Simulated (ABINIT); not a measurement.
# Barium (Im-3m): phonons and their coupling to the electrons

Aim: phonons of metallic Barium (Im-3m) and how strongly they couple to the electrons.

Calculated with ABINIT 10.8.3; DFT PBE, scalar-relativistic, plane waves, PseudoDojo norm-conserving pseudopotentials.

The database entry behind the starting cell differs from later determinations by our own check (0.1 to 0.3 % short, probably kX units), so it need not match the best structure at ambient conditions.

## (1) Starting point

The structure is cubic, space group Im-3m (No. 229). Conventional cell: a = 5.013 Å, b = 5.013 Å, c = 5.013 Å, α = 90.00°, β = 90.00°, γ = 90.00°. Nearest to Ba lie 8 Ba at 4.34 Å.

## (2) A probe with smearing

A first run with smearing and empty bands tells whether the crystal has a gap, which decides between fixed occupations and smearing later on.

Input file probe.abi:

```
# ground state
tolvrs 1.0d-08
prtden 1
prtwf 1

# basis, mesh and filling
ecut 21.5
ngkpt 6 6 6
nshiftk 1
shiftk 0.0 0.0 0.0
istwfk *1
occopt 7
tsmear 0.005
nband 11
nstep 100
diemac 9.0
prtebands 0
prtgsr 0

# cell and atoms
acell 3*1.0 Angstrom
rprim 
    -2.5065 2.5065 2.5065
    2.5065 -2.5065 2.5065
    2.5065 2.5065 -2.5065
ntypat 1
znucl 56
natom 1
typat 1
xred 
    0.0 0.0 0.0
pp_dirpath "./pseudo"
pseudos "Ba.upf"
```

The run is started by

```console
$ OMP_NUM_THREADS=1 mpirun -n 4 abinit probe.abi > probe.log
```

Numbers of over 12 decimals in the logs are rounded to 6 here.

probe.abo, the main output file:

```text
[banners, grids, parts of the stress and lines that vanish by symmetry left out]
- input  file    -> probe.abi
- output file    -> probe.abo
- root for input  files -> probei
[...]
Symmetries : space group Im -3 m (#229); Bravais cI (body-center cubic)
[...]
mpw =        2038          nfft =       46656          nkpt =          16
[...]
== DATASET  1 ==================================================================
[...]
cutoff_energies: {ecut:  21.5, pawecutdg:  -1.0, }
[...]
ETOT  1  -28.084384708207    -2.808E+01 1.836E-02 5.686E-01
 ETOT  2  -28.090067452762    -5.683E-03 3.709E-04 5.658E-02
 ETOT  3  -28.090073048323    -5.596E-06 2.288E-04 2.593E-03
 ETOT  4  -28.090073414642    -3.663E-07 1.086E-04 1.243E-04
 ETOT  5  -28.090073430828    -1.619E-08 2.271E-05 2.687E-06
 ETOT  6  -28.090073431299    -4.713E-10 6.258E-05 1.395E-08
 ETOT  7  -28.090073431302    -2.665E-12 3.885E-06 2.732E-10
 At SCF step    7       vres2   =  2.73E-10 < tolvrs=  1.00E-08 =>converged.
[...]
sigma(1 1)= -4.99181237E-06  sigma(3 2)=  0.00000000E+00
  sigma(2 2)= -4.99181237E-06  sigma(3 1)=  0.00000000E+00
  sigma(3 3)= -4.99181237E-06  sigma(2 1)=  0.00000000E+00
[...]
convergence: {deltae: -2.665E-12, res2:  2.732E-10, residm:  3.885E-06, diffor: null, }
etotal    :  -2.80900734E+01
[...]
sigma(1 1)= -4.99181237E-06  sigma(3 2)=  0.00000000E+00
  sigma(2 2)= -4.99181237E-06  sigma(3 1)=  0.00000000E+00
  sigma(3 3)= -4.99181237E-06  sigma(2 1)=  0.00000000E+00
[...]
- sigma(1 1)= -1.46864190E-01  sigma(3 2)=  0.00000000E+00
- sigma(2 2)= -1.46864190E-01  sigma(3 1)=  0.00000000E+00
- sigma(3 3)= -1.46864190E-01  sigma(2 1)=  0.00000000E+00
[...]
fcart     -0.0000000000E+00 -0.0000000000E+00 -0.0000000000E+00
           strten     -4.9918123724E-06 -4.9918123724E-06 -4.9918123724E-06
================================================================================

[key lines of the parts left out:]
pressure_GPa:   1.4686E-01
```

Wall time 3.2 s (4 MPI ranks of Arm Neoverse V2, shared host); 12 s of CPU time.

Numbers from this step:

* volume per atom: 62.99 Å³
* pressure: 0.1469 GPa
* gap on the k-mesh: 0 eV

No gap opens on this mesh, so smearing is kept; the printed pressure holds the stress of the finite basis too.

## (3) Relaxing the cell and atoms

The harmonic expansion needs vanishing forces, and a free crystal bears no stress, so cell and atoms are brought to rest. Stress is more sensitive to the basis than forces are: the last 3 Ha under the cutoff are smoothed with ecutsm, and the cutoff is raised above that of the later runs.

Input file relax.abi:

```
# relaxation
ionmov 2
optcell 2
dilatmx 1.08
ntime 40
tolmxf 1.0d-05
tolvrs 1.0d-14
prtwf 0
prtden 0
chksymtnons 0

# basis, mesh and filling
ecut 28.0
ecutsm 3.0
ngkpt 8 8 8
nshiftk 1
shiftk 0.0 0.0 0.0
istwfk *1
occopt 7
tsmear 0.01
nband 11
nstep 100
diemac 1000000.0
prtebands 0
prtgsr 0

# cell and atoms
acell 3*1.0 Angstrom
rprim 
    -2.5065 2.5065 2.5065
    2.5065 -2.5065 2.5065
    2.5065 2.5065 -2.5065
ntypat 1
znucl 56
natom 1
typat 1
xred 
    0.0 0.0 0.0
pp_dirpath "./pseudo"
pseudos "Ba.upf"
```

The run is started by

```console
$ OMP_NUM_THREADS=1 mpirun -n 4 abinit relax.abi > relax.log
```

relax.abo, the main output file:

```text
[banners, grids, parts of the stress and lines that vanish by symmetry left out]
- input  file    -> relax.abi
- output file    -> relax.abo
- root for input  files -> relaxi
[...]
Symmetries : space group Im -3 m (#229); Bravais cI (body-center cubic)
[...]
mpw =        3812          nfft =       91125          nkpt =          29
[...]
== DATASET  1 ==================================================================
[...]
cutoff_energies: {ecut:  28.0, pawecutdg:  -1.0, }
[...]
ETOT  1  -28.084114932180    -2.808E+01 3.628E-02 1.016E+00
 ETOT  2  -28.090997422950    -6.882E-03 3.071E-03 1.131E-01
 ETOT  3  -28.091002379115    -4.956E-06 5.633E-04 5.423E-03
 ETOT  4  -28.091002723296    -3.442E-07 3.139E-04 3.995E-04
 ETOT  5  -28.091002746252    -2.296E-08 9.460E-05 8.929E-06
[...]
At SCF step   10       vres2   =  1.43E-15 < tolvrs=  1.00E-14 =>converged.
[...]
sigma(1 1)= -2.71784835E-06  sigma(3 2)=  0.00000000E+00
  sigma(2 2)= -2.71784835E-06  sigma(3 1)=  0.00000000E+00
  sigma(3 3)= -2.71784835E-06  sigma(2 1)=  0.00000000E+00
[...]
convergence: {deltae: -7.425E-13, res2:  1.433E-15, residm:  1.816E-05, diffor: null, }
etotal    :  -2.80910027E+01
[...]
ETOT  1  -28.091002973861    -2.809E+01 5.935E-06 7.497E-04
[...]
At SCF step    8       vres2   =  1.60E-16 < tolvrs=  1.00E-14 =>converged.
[...]
sigma(1 1)= -2.64333873E-06  sigma(3 2)=  0.00000000E+00
  sigma(2 2)= -2.64333873E-06  sigma(3 1)=  0.00000000E+00
  sigma(3 3)= -2.64333873E-06  sigma(2 1)=  0.00000000E+00
[...]
convergence: {deltae:  4.334E-13, res2:  1.604E-16, residm:  1.361E-07, diffor: null, }
etotal    :  -2.80910030E+01
[...]
ETOT  1  -28.090941092654    -2.809E+01 1.035E-06 9.680E-01
[...]
ETOT  8  -28.091007961118     4.405E-13 4.408E-09 2.071E-13
 ETOT  9  -28.091007961119    -9.948E-13 5.405E-09 1.243E-15
 At SCF step    9       vres2   =  1.24E-15 < tolvrs=  1.00E-14 =>converged.
[...]
sigma(1 1)= -1.59932582E-08  sigma(3 2)=  0.00000000E+00
  sigma(2 2)= -1.59932582E-08  sigma(3 1)=  0.00000000E+00
  sigma(3 3)= -1.59932582E-08  sigma(2 1)=  0.00000000E+00
[...]
convergence: {deltae: -9.948E-13, res2:  1.243E-15, residm:  5.405E-09, diffor: null, }
etotal    :  -2.80910080E+01
[...]
At Broyd/MD step   3, gradients are converged :
[...]
sigma(1 1)= -1.59932582E-08  sigma(3 2)=  0.00000000E+00
  sigma(2 2)= -1.59932582E-08  sigma(3 1)=  0.00000000E+00
  sigma(3 3)= -1.59932582E-08  sigma(2 1)=  0.00000000E+00
[...]
- sigma(1 1)= -4.70537903E-04  sigma(3 2)=  0.00000000E+00
- sigma(2 2)= -4.70537903E-04  sigma(3 1)=  0.00000000E+00
- sigma(3 3)= -4.70537903E-04  sigma(2 1)=  0.00000000E+00
[...]
fcart     -0.0000000000E+00 -0.0000000000E+00 -0.0000000000E+00
           strten     -1.5993258248E-08 -1.5993258248E-08 -1.5993258249E-08
================================================================================

[key lines of the parts left out:]
pressure_GPa:   4.7054E-04
Total energy (etotal) [Ha]= -2.80910079611189E+01
```

It took 28 s on 4 MPI ranks; 1.9 min of CPU time.

Step by step:

```csv
step,energy less that of the first step (eV),largest force (eV/Å),volume (Å³)
1,0.0000,0.0000,62.99
2,0.0000,0.0000,63.00
3,-0.0001,0.0000,63.56
```

```csv
"conventional cell, symmetrised",before,after,change
a (Å),5.013,5.028,+0.3 %
b (Å),5.013,5.028,+0.3 %
c (Å),5.013,5.028,+0.3 %
volume (Å³/atom),62.99,63.56,+0.9 %
```

The relaxed structure:

```xyz
1
Lattice="-2.5140 2.5140 2.5140 2.5140 -2.5140 2.5140 2.5140 2.5140 -2.5140" Properties=species:S:1:pos:R:3 pbc="T T T"
Ba    0.0000    0.0000    0.0000
```

This step gave:

```yaml
volume_per_atom: 63.56 Å³
pressure: 4.71e-4 GPa
```

The volume changes by +0.9 % in this run and stands +0.9 % from the first cell.

## (4) Self-consistent run for the response

The response is built on these wavefunctions, so the potential is converged far more tightly than an energy would need. Smearing stays on, as the first look found no gap above 0.3 eV.

Input file gs.abi:

```
# ground state
tolvrs 1.0d-16
prtden 1
prtwf 1

# basis, mesh and filling
ecut 21.5
ngkpt 8 8 8
nshiftk 1
shiftk 0.0 0.0 0.0
istwfk *1
occopt 7
tsmear 0.01
nband 11
nstep 100
diemac 1000000.0
prtebands 0
prtgsr 0

# cell and atoms
acell 3*1.0 Angstrom
rprim 
    -2.514019909 2.514019909 2.514019909
    2.514019909 -2.514019909 2.514019909
    2.514019909 2.514019909 -2.514019909
ntypat 1
znucl 56
natom 1
typat 1
xred 
    0.0 0.0 0.0
pp_dirpath "./pseudo"
pseudos "Ba.upf"
```

The run is started by

```console
$ OMP_NUM_THREADS=1 mpirun -n 4 abinit gs.abi > gs.log
```

gs.abo, the main output file:

```text
[banners, grids, parts of the stress and lines that vanish by symmetry left out]
- input  file    -> gs.abi
- output file    -> gs.abo
- root for input  files -> gsi
[...]
Symmetries : space group Im -3 m (#229); Bravais cI (body-center cubic)
[...]
mpw =        2093          nfft =       46656          nkpt =          29
[...]
== DATASET  1 ==================================================================
[...]
cutoff_energies: {ecut:  21.5, pawecutdg:  -1.0, }
[...]
ETOT  1  -28.085346124119    -2.809E+01 2.181E-02 5.713E-01
 ETOT  2  -28.090987154413    -5.641E-03 1.282E-03 6.140E-02
 ETOT  3  -28.090993192042    -6.038E-06 2.511E-04 3.796E-03
 ETOT  4  -28.090993631157    -4.391E-07 1.423E-04 2.221E-04
 ETOT  5  -28.090993657349    -2.619E-08 1.954E-05 4.295E-06
[...]
ETOT 10  -28.090993658046    -3.695E-13 3.541E-06 9.143E-16
 ETOT 11  -28.090993658046    -4.050E-13 5.503E-06 3.677E-18
 At SCF step   11       vres2   =  3.68E-18 < tolvrs=  1.00E-16 =>converged.
[...]
sigma(1 1)=  2.78173819E-07  sigma(3 2)=  0.00000000E+00
  sigma(2 2)=  2.78173819E-07  sigma(3 1)=  0.00000000E+00
  sigma(3 3)=  2.78173819E-07  sigma(2 1)=  0.00000000E+00
[...]
convergence: {deltae: -4.050E-13, res2:  3.677E-18, residm:  5.503E-06, diffor: null, }
etotal    :  -2.80909937E+01
[...]
sigma(1 1)=  2.78173819E-07  sigma(3 2)=  0.00000000E+00
  sigma(2 2)=  2.78173819E-07  sigma(3 1)=  0.00000000E+00
  sigma(3 3)=  2.78173819E-07  sigma(2 1)=  0.00000000E+00
[...]
- sigma(1 1)=  8.18415630E-03  sigma(3 2)=  0.00000000E+00
- sigma(2 2)=  8.18415630E-03  sigma(3 1)=  0.00000000E+00
- sigma(3 3)=  8.18415630E-03  sigma(2 1)=  0.00000000E+00
[...]
fcart     -0.0000000000E+00 -0.0000000000E+00 -0.0000000000E+00
           strten      2.7817381862E-07  2.7817381862E-07  2.7817381862E-07
================================================================================

[key lines of the parts left out:]
pressure_GPa:  -8.1842E-03
```

Run time: 6.2 s. Hardware: 4 MPI ranks.

Numbers from this step:

```yaml
pressure: -0.008184 GPa
```

The cell stands at -0.0082 GPa, close enough for phonons.

(Part 1 of 5 ends here.)

[Host names and launcher messages were left out of these logs when they were recorded.]

[Logs are printed without paths, hosts, clocks, repeated set-up lines and the standing remarks that a program may print on its own settings, such as how far it seeks lower states.]

[Hosts, paths, dates, database ids (printed as entryN), source tags and the programs' standing remarks are cut or masked in the printed files.]
